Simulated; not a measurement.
## Tb: valence-band photoemission

Wanted: projected DOS of Tb, weighted into photoemission and X-ray emission spectra, at several levels of theory.

Method: DFT, PBEsol, plane-wave PAW, default files, scalar-relativistic, in the first sound run; inputs show where later runs differ.

Report form: the programs' logs are mostly left out.

In doubt: a part-filled 4f shell, where there is one, can sit in one of many states, so energies may not be the lowest and differences between runs may mislead.

**1. Starting point**

Symmetry: P6_3/mmc, No. 194, hexagonal system. Conventional cell: a = 3.601 Å, b = 3.601 Å, c = 5.694 Å, α = 90.00°, β = 90.00°, γ = 120.00°. Nearest to Tb lie 12 Tb at 3.53 to 3.60 Å.

**2. Self-consistent run, DOS and bands**

First the ground state, then the DOS by atom and shell, which the cross sections turn into spectra. The DOS is taken on a denser mesh than the density.

input.yaml reads:

```yaml
crystal:
  lattice:
    - [3.601, 0.0, 0.0]
    - [-1.8005, 3.118557479, 0.0]
    - [0.0, 0.0, 5.6936]
  atoms:
    - { symbol: Tb, position: [0.6666666667, 0.3333333333, 0.75], spin: 6.0 }
    - { symbol: Tb, position: [0.3333333333, 0.6666666667, 0.25], spin: 6.0 }
magnetization:
  spin_polarized: true
kpoints:
  mp_grid: { grid: [12, 12, 8] }
  band_path:
    path:
      - [[0.0, 0.0, 0.0], [0.5, 0.0, 0.0], [0.333333, 0.333333, 0.0], [0.0, 0.0, 0.0], [0.0, 0.0, 0.5], [0.5, 0.0, 0.5], [0.333333, 0.333333, 0.5], [0.0, 0.0, 0.5]]
      - [[0.5, 0.0, 0.5], [0.5, 0.0, 0.0]]
      - [[0.333333, 0.333333, 0.5], [0.333333, 0.333333, 0.0]]
    npoints: 10
scf:
  occupations: { method: fermi_dirac, width: 0.05 }
  n_extra_bands: 8
hamiltonian:
  xc: pbesol
  pseudopotentials: { kind: paw }
output:
  forces: true
  stress: true
  dos:
    projected: true
    de: 0.05
    e_range: [-30, 12]
    nscf_kmesh: { grid: [24, 24, 12] }
  fatbands: true
```

Run with:

```console
dft run input.yaml --threads 2 --pin off --max-ram 4096MiB --backend cpu --events-out ev --progress --plain --runs-dir out
```

Elapsed: 76 s, on 2 threads of Arm Neoverse V2, shared host; peak memory 0.82 GiB.

This step gave:

- free energy: -19674.2177 eV
- energy at zero smearing: -19674.1581 eV
- smearing term TS: 0.1192 eV
- Fermi energy: 12.22 eV
- magnetization: 11.99 μB
- absolute magnetization: 11.99 μB
- site moments: 5.926, 5.926 μB
- symmetry operations: 24
- pressure: -2.645 GPa
- zero of energy: Fermi level
- share of occupied states in no projected shell: 0.0021 of the occupied states in the window
- DOS at the Fermi level: 14.30 states/eV/cell

Electronic bands along the path, in eV, zero at the Fermi level; # counts the bands kept:

| point | up #16 | up #17 | up #18 | up #19 | down #3 | down #4 | down #5 | down #6 |
| --- | --- | --- | --- | --- | --- | --- | --- | --- |
| Γ | -2.16 | 1.35 | 1.73 | 1.73 | -0.15 | -0.14 | -0.07 | -0.01 |
| halfway | -1.11 | -0.04 | 0.36 | 1.48 | -0.17 | -0.15 | -0.10 | 0.02 |
| M | -1.44 | -1.03 | 0.18 | 1.39 | -0.64 | -0.07 | 0.03 | 0.07 |
| halfway | -0.98 | -0.97 | -0.09 | 1.15 | -0.55 | -0.06 | 0.05 | 0.05 |
| K | -0.67 | -0.67 | -0.34 | 1.08 | -0.10 | -0.01 | -0.01 | 0.10 |
| halfway | -0.73 | -0.24 | -0.01 | 1.41 | -0.23 | -0.19 | -0.12 | 0.08 |
| Γ | -2.16 | 1.35 | 1.73 | 1.73 | -0.15 | -0.14 | -0.07 | -0.01 |
| halfway | -2.40 | 0.91 | 1.55 | 1.55 | -0.19 | -0.17 | -0.10 | 0.00 |
| A | -3.40 | 0.95 | 0.95 | 1.63 | -0.23 | -0.23 | -0.04 | -0.04 |
| halfway | -2.38 | 0.23 | 0.23 | 1.26 | -0.26 | -0.26 | -0.01 | -0.01 |
| L | -1.93 | -0.04 | -0.04 | 1.78 | -0.13 | -0.13 | 0.05 | 0.05 |
| halfway | -1.47 | 0.19 | 0.19 | 0.85 | -0.11 | -0.11 | 0.03 | 0.03 |
| H | -0.58 | -0.36 | -0.36 | 0.59 | -0.23 | -0.23 | -0.02 | -0.02 |
| halfway | -2.08 | 0.18 | 0.18 | 1.04 | -0.26 | -0.26 | 0.00 | 0.00 |
| A | -3.40 | 0.95 | 0.95 | 1.63 | -0.23 | -0.23 | -0.04 | -0.04 |
| jump to L | -1.93 | -0.04 | -0.04 | 1.78 | -0.13 | -0.13 | 0.05 | 0.05 |
| halfway | -1.45 | -0.32 | -0.28 | 1.80 | -0.11 | -0.07 | -0.07 | 0.07 |
| M | -1.44 | -1.03 | 0.18 | 1.39 | -0.64 | -0.07 | 0.03 | 0.07 |
| jump to H | -0.58 | -0.36 | -0.36 | 0.59 | -0.23 | -0.23 | -0.02 | -0.02 |
| halfway | -0.63 | -0.63 | -0.30 | 0.81 | -0.28 | -0.02 | -0.01 | -0.01 |
| K | -0.67 | -0.67 | -0.34 | 1.08 | -0.10 | -0.01 | -0.01 | 0.10 |

Of the projections kept (Tb s, Tb d, Tb f, not projected), the largest for each band there; the rest of the weight can lie on other orbitals:

```csv
point,up #16,up #17,up #18,up #19,down #3,down #4,down #5,down #6
Γ,Tb d 0.84,not projected 1.00,Tb d 1.00,Tb d 1.00,Tb f 0.99,Tb f 1.00,Tb f 0.99,Tb f 0.98
M,Tb d 0.95,Tb d 0.98,Tb d 0.62,Tb d 1.00,Tb d 0.87,Tb f 0.99,Tb f 0.91,Tb f 0.99
K,Tb d 0.87,Tb d 0.87,Tb d 0.95,Tb d 0.98,Tb d 0.83,Tb f 0.97,Tb f 0.97,Tb d 0.89
Γ,Tb d 0.84,not projected 1.00,Tb d 1.00,Tb d 1.00,Tb f 0.99,Tb f 1.00,Tb f 0.99,Tb f 0.98
A,Tb s 0.74,Tb d 0.70,Tb d 0.70,Tb d 1.00,Tb f 0.96,Tb f 0.96,Tb f 0.98,Tb f 0.98
L,Tb d 0.87,Tb d 0.97,Tb d 0.97,not projected 0.53,Tb f 0.81,Tb f 0.81,Tb f 0.98,Tb f 0.98
```

The DOS has structure finer than the step of the table below, so its rows give means over 1 eV, whole bins alone (the curve runs from -24.6 to 0.175 eV). Peaks (eV: height): total -22.5: 16.6, -20.6: 14.6, -4.2: 72.4, -3.7: 18.4; Tb 4f -4.2: 71.9, -3.7: 18.0; Tb 5d -0.9: 2.27, -0.1: 2.90; Tb 6s -22.9: 0.0719, -21.1: 0.0808, -2.0: 0.458, 0.1: 0.159; Tb 6p* -4.2: 0.283, -3.7: 0.0600, 0.0: 0.123.

* holds the states left over by the projection beside any projected weight of its own. DOS against E, zero at the Fermi level; means over each step; values in states/eV/cell:

```csv
E (eV),total,Tb 4f,Tb 5d,Tb 6s,Tb 6p*,Tb 5p
-24,0,0,0,0,0,0
-23,4.94,0.00172,0.0732,0.0224,0,4.84
-22,1.06,2.3e-4,0.00371,4.7e-4,0,1.05
-21,5.82,0.00228,0.0940,0.0296,0,5.69
-20,0.185,0,4.3e-4,5.4e-5,0,0.184
-19,0,0,0,0,0,0
-18,0,0,0,0,0,0
-17,0,0,0,0,0,0
-16,0,0,0,0,0,0
-15,0,0,0,0,0,0
-14,0,0,0,0,0,0
-13,0,0,0,0,0,0
-12,0,0,0,0,0,0
-11,0,0,0,0,0,0
-10,0,0,0,0,0,0
-9,0,0,0,0,0,0
-8,0,0,0,0,0,0
-7,0,0,0,0,0,0
-6,0,0,0,0,0,0
-5,0.0248,2.9e-4,2.9e-4,0.0240,2.3e-4,0
-4,14.2,13.9,0.0234,0.193,0.0541,0
-3,0.462,0.00369,0.128,0.316,0.0144,0
-2,1.28,0.00636,0.813,0.424,0.0325,0
-1,2.22,0.101,1.83,0.236,0.0462,0
```

Simulated valence spectra by photon energy, shown to 13 eV, since a deeper line would dwarf them at some energies; the 100 % can be that line's tail at the edge; this run's widths, added to any smearing of the DOS itself: Gaussian 0.2 eV, Lorentzian 0.2 eV plus 0.03 an eV of depth. The intensity by binding energy, zero at the Fermi level; values in % of the maximum within 13 eV:

```csv
binding energy (eV),21.2 eV,60 eV,1486.7 eV,2150 eV,8047.8 eV
-1.0,2.44,0.648,0.608,0.666,1.56
-0.5,6.31,1.75,1.64,1.77,3.35
0.0,65.6,22.2,21.1,22.2,32.9
0.5,81.1,9.92,8.33,9.90,26.7
1.0,71.8,5.17,3.75,5.25,22.8
1.5,53.4,3.79,2.78,3.98,20.5
2.0,32.9,2.89,2.31,3.13,16.5
2.5,14.8,2.60,2.40,2.84,11.9
3.0,9.16,4.37,4.31,4.58,11.4
3.5,16.5,19.1,19.1,19.2,23.9
4.0,52.2,71.7,71.7,71.8,73.3
4.5,27.3,37.6,37.6,37.6,38.9
5.0,4.65,5.96,5.96,6.00,7.16
5.5,1.97,2.34,2.34,2.38,3.34
6.0,1.13,1.26,1.26,1.30,2.27
6.5,0.756,0.800,0.801,0.840,1.84
7.0,0.548,0.559,0.561,0.602,1.64
7.5,0.419,0.418,0.421,0.464,1.56
8.0,0.333,0.329,0.332,0.378,1.55
8.5,0.272,0.270,0.274,0.322,1.57
9.0,0.227,0.229,0.233,0.285,1.62
9.5,0.193,0.199,0.205,0.260,1.71
10.0,0.166,0.179,0.185,0.244,1.81
10.5,0.145,0.164,0.171,0.236,1.94
11.0,0.127,0.154,0.161,0.232,2.10
11.5,-,0.147,0.156,0.234,2.28
12.0,-,0.144,0.154,0.240,2.51
12.5,-,0.143,0.155,0.250,2.77
```

Maxima picked by a test of local sharpness, so broad peaks and shoulders can be missing; peaks within 0.45 eV of a curve's cut are left out. Valence peaks, by row:

```
photon energy (eV)  binding energy (eV)  height (% of the maximum within 13 eV)  main shell  its share (%)
              21.2                  4.2                                   71.74       Tb 4f          97.84
              21.2                  0.2                                     100       Tb 5d          83.88
                60                22.65                                    15.7       Tb 5p          99.21
                60                 20.8                                   15.61       Tb 5p          99.07
                60                  4.2                                     100       Tb 4f          99.88
                60                 0.15                                   28.78       Tb 4f          85.58
              1487                22.65                                   18.18       Tb 5p          99.52
              1487                 20.8                                   18.07       Tb 5p          99.44
              1487                  4.2                                     100       Tb 4f          99.86
              1487                  0.1                                   27.16       Tb 4f           91.6
              2150                22.65                                   37.19       Tb 5p          99.65
              2150                 20.8                                   36.96       Tb 5p          99.58
              2150                  4.2                                     100       Tb 4f          99.73
              2150                 0.15                                   28.73       Tb 4f           85.6
              8048                22.65                                   541.6       Tb 5p          99.86
              8048                 20.8                                   538.1       Tb 5p          99.84
              8048                  4.2                                     100       Tb 4f          95.86
              8048                 0.15                                   45.18       Tb 4f          52.32
```

Window up to 0.2 eV. Shell moments, by row:

```
element  shell  occupied states an atom  centre of occupied part (eV)  rms width of occupied part (eV)  centre up to the window's top (eV)  rms width up to the window's top (eV)
     Tb     6s                   0.6558                        -3.108                            3.976                              -3.013                                  3.954
     Tb     5p                    5.883                        -21.77                           0.9514                              -21.77                                 0.9514
     Tb    6p*                  0.09407                        -2.033                             1.53                              -1.769                                  1.597
     Tb     5d                    2.114                        -1.841                            4.171                               -1.58                                  3.942
     Tb     4f                     8.19                        -3.522                            1.443                              -2.706                                  1.988
```

The spectra weight each projected shell by its atomic cross section (Dirac–Hartree–Slater) and angular factor, for linear light with the analyser at 0° from the polarisation. Broadening, on top of any smearing of the DOS itself: a Gaussian of 0.2 eV and a Lorentzian of 0.2 eV plus 0.03 times the binding energy (full widths), Fermi edge at 77 K. Curves are cut 10 eV under the photon energy, above any shell that the free atom's threshold puts out of reach, or at the lower edge of the window: 11.2 eV at 21.2 eV, 24.6 eV at 60 eV, 24.6 eV at 1486.7 eV, 24.6 eV at 2150 eV and 24.6 eV at 8047.8 eV. A star in tables and legends marks shells that hold the states left over by the projection (0.2 % of the filled ones), a stand-in for orbitals that the files don't project on. Dipole terms alone, which is rough above 3 keV; no background, satellites or final-state effects.

Share of each shell in the spectrum's area (%), by photon energy:

```
shell  21.2 eV  60 eV  1486.7 eV  2150 eV  8047.8 eV
Tb 5p      0.0   30.9       34.9     51.4       91.3
Tb 5d     70.5    5.7        3.3      3.9        2.2
Tb 4f     29.2   63.2       61.4     44.1        5.2
```

At the Fermi level the DOS is 14.30 states/eV a cell, and on the broadened curves Tb 4f holds 79 % of the total there.

**3. With spin–orbit coupling**

This step: DFT, PBEsol, plane-wave PAW, default files, with spin-orbit coupling.

Spin–orbit coupling splits and shifts levels of heavy atoms, so the bands are solved again with spinors.

Changes to input.yaml since step 2:

```diff
@@ -6,6 +6,7 @@
   atoms:
-    - { symbol: Tb, position: [0.6666666667, 0.3333333333, 0.75], spin: 6.0 }
-    - { symbol: Tb, position: [0.3333333333, 0.6666666667, 0.25], spin: 6.0 }
+    - { symbol: Tb, position: [0.6666666667, 0.3333333333, 0.75], spin: 6.0, spin_axis: [0, 0, 1] }
+    - { symbol: Tb, position: [0.3333333333, 0.6666666667, 0.25], spin: 6.0, spin_axis: [0, 0, 1] }
 magnetization:
-  spin_polarized: true
+  noncollinear: true
+  spin_orbit: true
 kpoints:
@@ -20,6 +21,6 @@
   occupations: { method: fermi_dirac, width: 0.05 }
-  n_extra_bands: 8
+  n_extra_bands: 16
 hamiltonian:
   xc: pbesol
-  pseudopotentials: { kind: paw }
+  pseudopotentials: { kind: paw_fr }
 output:
@@ -32,2 +33,3 @@
     nscf_kmesh: { grid: [24, 24, 12] }
+    method: { smearing: { sigma: 0.08, scheme: gaussian } }
   fatbands: true
```

The job ended after 6.2 min (2 threads; peak memory 1.4 GiB; 12 min of CPU time).

Numbers from this step:

- free energy: -19695.9686 eV
- energy at zero smearing: -19695.8944 eV
- smearing term TS: 0.1484 eV
- magnetization: 11.94 μB
- absolute magnetization: 11.94 μB
- symmetry operations: 12
- pressure: -2.502 GPa
- share of occupied states in no projected shell: 0.002 of the occupied states in the window
- DOS at the Fermi level: 19.99 states/eV/cell

Electronic bands along the path, in eV, zero at the Fermi level; # counts the bands kept:

```csv
point,#18,#19,#20,#21,#22,#23,#24,#25
Γ,-1.71,-0.07,-0.05,0.00,0.01,0.05,0.06,0.37
halfway,-0.70,-0.13,-0.11,-0.07,-0.05,0.05,0.08,0.12
M,-1.04,-0.99,-0.64,-0.04,0.04,0.05,0.07,0.13
halfway,-0.89,-0.64,-0.53,-0.12,-0.03,0.05,0.07,0.07
K,-0.58,-0.37,-0.22,-0.03,0.01,0.07,0.08,0.10
halfway,-0.39,-0.23,-0.18,-0.14,-0.07,-0.02,0.09,0.09
Γ,-1.71,-0.07,-0.05,0.00,0.01,0.05,0.06,0.37
halfway,-1.94,-0.10,-0.08,-0.02,0.01,0.05,0.06,0.35
A,-2.92,-0.14,-0.14,0.03,0.03,0.03,0.03,0.36
halfway,-1.89,-0.19,-0.19,0.01,0.01,0.06,0.06,0.19
L,-1.48,-0.10,-0.10,-0.06,-0.06,0.05,0.05,0.10
halfway,-1.02,-0.12,-0.07,0.04,0.05,0.07,0.10,0.12
H,-0.43,-0.34,-0.34,-0.27,-0.07,0.02,0.05,0.06
halfway,-1.59,-0.21,-0.17,-0.01,0.01,0.05,0.08,0.12
A,-2.92,-0.14,-0.14,0.03,0.03,0.03,0.03,0.36
jump to L,-1.48,-0.10,-0.10,-0.06,-0.06,0.05,0.05,0.10
halfway,-1.05,-0.34,-0.31,-0.08,-0.06,-0.05,0.05,0.08
M,-1.04,-0.99,-0.64,-0.04,0.04,0.05,0.07,0.13
jump to H,-0.43,-0.34,-0.34,-0.27,-0.07,0.02,0.05,0.06
halfway,-0.52,-0.32,-0.28,-0.27,0.01,0.05,0.05,0.06
K,-0.58,-0.37,-0.22,-0.03,0.01,0.07,0.08,0.10
```

Of the projections kept (Tb s, Tb d, Tb f, not projected), the largest for each band there; the rest of the weight can lie on other orbitals:

| point | #18 | #19 | #20 | #21 | #22 | #23 | #24 | #25 |
| --- | --- | --- | --- | --- | --- | --- | --- | --- |
| Γ | Tb d 0.82 | Tb f 1.00 | Tb f 0.99 | Tb f 1.00 | Tb f 0.99 | Tb f 0.99 | Tb f 0.98 | Tb f 0.99 |
| M | Tb d 0.96 | Tb d 0.94 | Tb d 0.87 | Tb f 0.96 | Tb f 0.95 | Tb f 0.98 | Tb f 1.00 | Tb d 0.46 |
| K | Tb d 0.87 | Tb d 0.94 | Tb d 0.82 | Tb f 0.95 | Tb f 0.59 | Tb f 0.96 | Tb f 0.98 | Tb d 0.90 |
| Γ | Tb d 0.82 | Tb f 1.00 | Tb f 0.99 | Tb f 1.00 | Tb f 0.99 | Tb f 0.99 | Tb f 0.98 | Tb f 0.99 |
| A | Tb s 0.74 | Tb f 0.95 | Tb f 0.95 | Tb f 0.98 | Tb f 0.98 | Tb f 1.00 | Tb f 1.00 | Tb f 0.99 |
| L | Tb d 0.86 | Tb f 0.83 | Tb f 0.83 | Tb d 0.94 | Tb d 0.94 | Tb f 0.97 | Tb f 0.97 | Tb f 0.97 |

The two runs compared:

```
                               quantity  this run  base run  difference
DOS at the Fermi level (states/eV/cell)    19.991    14.300        5.69
```

Of the bands kept, 3 cross the Fermi level on this path (spinor bands, one electron each).

**4. Antiparallel moments**

This step: DFT, PBEsol, plane-wave PAW, default files, scalar-relativistic.

The spectrum can hang on the magnetic order, so an antiparallel start is tried.

input.yaml reads:

```yaml
crystal:
  lattice:
    - [3.601, 0.0, 0.0]
    - [-1.8005, 3.118557479, 0.0]
    - [0.0, 0.0, 5.6936]
  atoms:
    - { symbol: Tb, position: [0.6666666667, 0.3333333333, 0.75], spin: 6.0 }
    - { symbol: Tb, position: [0.3333333333, 0.6666666667, 0.25], spin: -6.0 }
magnetization:
  spin_polarized: true
kpoints:
  mp_grid: { grid: [12, 12, 8] }
  band_path:
    path:
      - [[0.0, 0.0, 0.0], [0.5, 0.0, 0.0], [0.333333, 0.333333, 0.0], [0.0, 0.0, 0.0], [0.0, 0.0, 0.5], [0.5, 0.0, 0.5], [0.333333, 0.333333, 0.5], [0.0, 0.0, 0.5]]
      - [[0.5, 0.0, 0.5], [0.5, 0.0, 0.0]]
      - [[0.333333, 0.333333, 0.5], [0.333333, 0.333333, 0.0]]
    npoints: 10
scf:
  occupations: { method: fermi_dirac, width: 0.05 }
  n_extra_bands: 8
hamiltonian:
  xc: pbesol
  pseudopotentials: { kind: paw }
output:
  forces: true
  stress: true
  dos:
    projected: true
    de: 0.05
    e_range: [-30, 12]
    nscf_kmesh: { grid: [24, 24, 12] }
  fatbands: true
```

Elapsed: 2.1 min, on 2 threads; peak memory 0.84 GiB; 4.2 min of CPU time.

This step gave:

| Quantity | Value |
| --- | --- |
| free energy | -19674.2530 eV |
| energy at zero smearing | -19674.1982 eV |
| smearing term TS | 0.1098 eV |
| Fermi energy | 12.21 eV |
| absolute magnetization | 12.14 μB |
| site moments | 5.983, -5.983 μB |
| pressure | -2.688 GPa |
| share of occupied states in no projected shell | 0.0021 of the occupied states in the window |
| DOS at the Fermi level | 11.44 states/eV/cell |

Electronic bands along the path, in eV, zero at the Fermi level; # counts the bands kept:

```
    point  up #10  up #11  up #12  up #13  down #10  down #11  down #12  down #13
        Γ   -0.10   -0.09    0.16    0.16     -0.10     -0.09      0.16      0.16
  halfway   -0.12   -0.07    0.04    0.21     -0.12     -0.07      0.04      0.21
        M   -0.83    0.01    0.05    0.18     -0.83      0.01      0.05      0.18
  halfway   -0.70    0.01    0.03    0.17     -0.70      0.01      0.03      0.17
        K   -0.26   -0.14    0.01    0.14     -0.26     -0.14      0.01      0.14
  halfway   -0.18   -0.12   -0.01    0.21     -0.18     -0.12     -0.01      0.21
        Γ   -0.10   -0.09    0.16    0.16     -0.10     -0.09      0.16      0.16
  halfway   -0.16   -0.10    0.17    0.17     -0.16     -0.10      0.17      0.17
        A   -0.21   -0.10    0.18    0.18     -0.21     -0.10      0.18      0.18
  halfway   -0.28   -0.09    0.11    0.23     -0.28     -0.09      0.11      0.23
        L   -0.27    0.09    0.09    0.27     -0.27      0.09      0.09      0.27
  halfway   -0.23    0.03    0.11    0.27     -0.23      0.03      0.11      0.27
        H   -0.40   -0.17   -0.09    0.14     -0.40     -0.17     -0.09      0.14
  halfway   -0.29   -0.09    0.07    0.24     -0.29     -0.09      0.07      0.24
        A   -0.21   -0.10    0.18    0.18     -0.21     -0.10      0.18      0.18
jump to L   -0.27    0.09    0.09    0.27     -0.27      0.09      0.09      0.27
  halfway   -0.20   -0.15    0.10    0.15     -0.20     -0.15      0.10      0.15
        M   -0.83    0.01    0.05    0.18     -0.83      0.01      0.05      0.18
jump to H   -0.40   -0.17   -0.09    0.14     -0.40     -0.17     -0.09      0.14
  halfway   -0.43   -0.14   -0.01    0.14     -0.43     -0.14     -0.01      0.14
        K   -0.26   -0.14    0.01    0.14     -0.26     -0.14      0.01      0.14
```

Of the projections kept (Tb s, Tb d, Tb f, not projected), the largest for each band there; the rest of the weight can lie on other orbitals:

```csv
point,up #10,up #11,up #12,up #13,down #10,down #11,down #12,down #13
Γ,Tb f 0.99,Tb f 0.99,Tb f 0.99,Tb f 0.99,Tb f 0.99,Tb f 0.99,Tb f 0.99,Tb f 0.99
M,Tb d 0.94,Tb f 1.00,Tb f 0.86,Tb f 0.94,Tb d 0.94,Tb f 1.00,Tb f 0.86,Tb f 0.94
K,Tb d 0.85,Tb d 0.92,Tb f 0.98,Tb f 1.00,Tb d 0.85,Tb d 0.92,Tb f 0.98,Tb f 1.00
Γ,Tb f 0.99,Tb f 0.99,Tb f 0.99,Tb f 0.99,Tb f 0.99,Tb f 0.99,Tb f 0.99,Tb f 0.99
A,Tb f 0.90,Tb f 1.00,Tb f 1.00,Tb f 1.00,Tb f 0.90,Tb f 1.00,Tb f 1.00,Tb f 1.00
L,Tb f 0.57,Tb f 0.97,Tb f 0.97,Tb f 1.00,Tb f 0.57,Tb f 0.97,Tb f 0.97,Tb f 1.00
```

The two runs compared:

```csv
quantity,this run,base run,difference
DOS at the Fermi level (states/eV/cell),11.444,14.300,-2.86
```

Of the bands kept, 4 cross the Fermi level on this path, both spins counted.

(Part 1 of 2 ends here.)

[Logs are printed without paths, hosts, clocks, repeated set-up lines and the standing remarks that a program may print on its own settings, such as how far it seeks lower states.]

[Hosts, paths, dates, database ids (printed as entryN), source tags and the programs' standing remarks are cut or masked in the printed files.]

[Maps of the electrostatic potential energy from the program leave out the sawtooth potential of an applied field or a dipole correction, so their vacuum need not be flat; work functions include it.]

[Peak lists hold at most the 14 tallest peaks of each spectrum; further lines can be left out.]
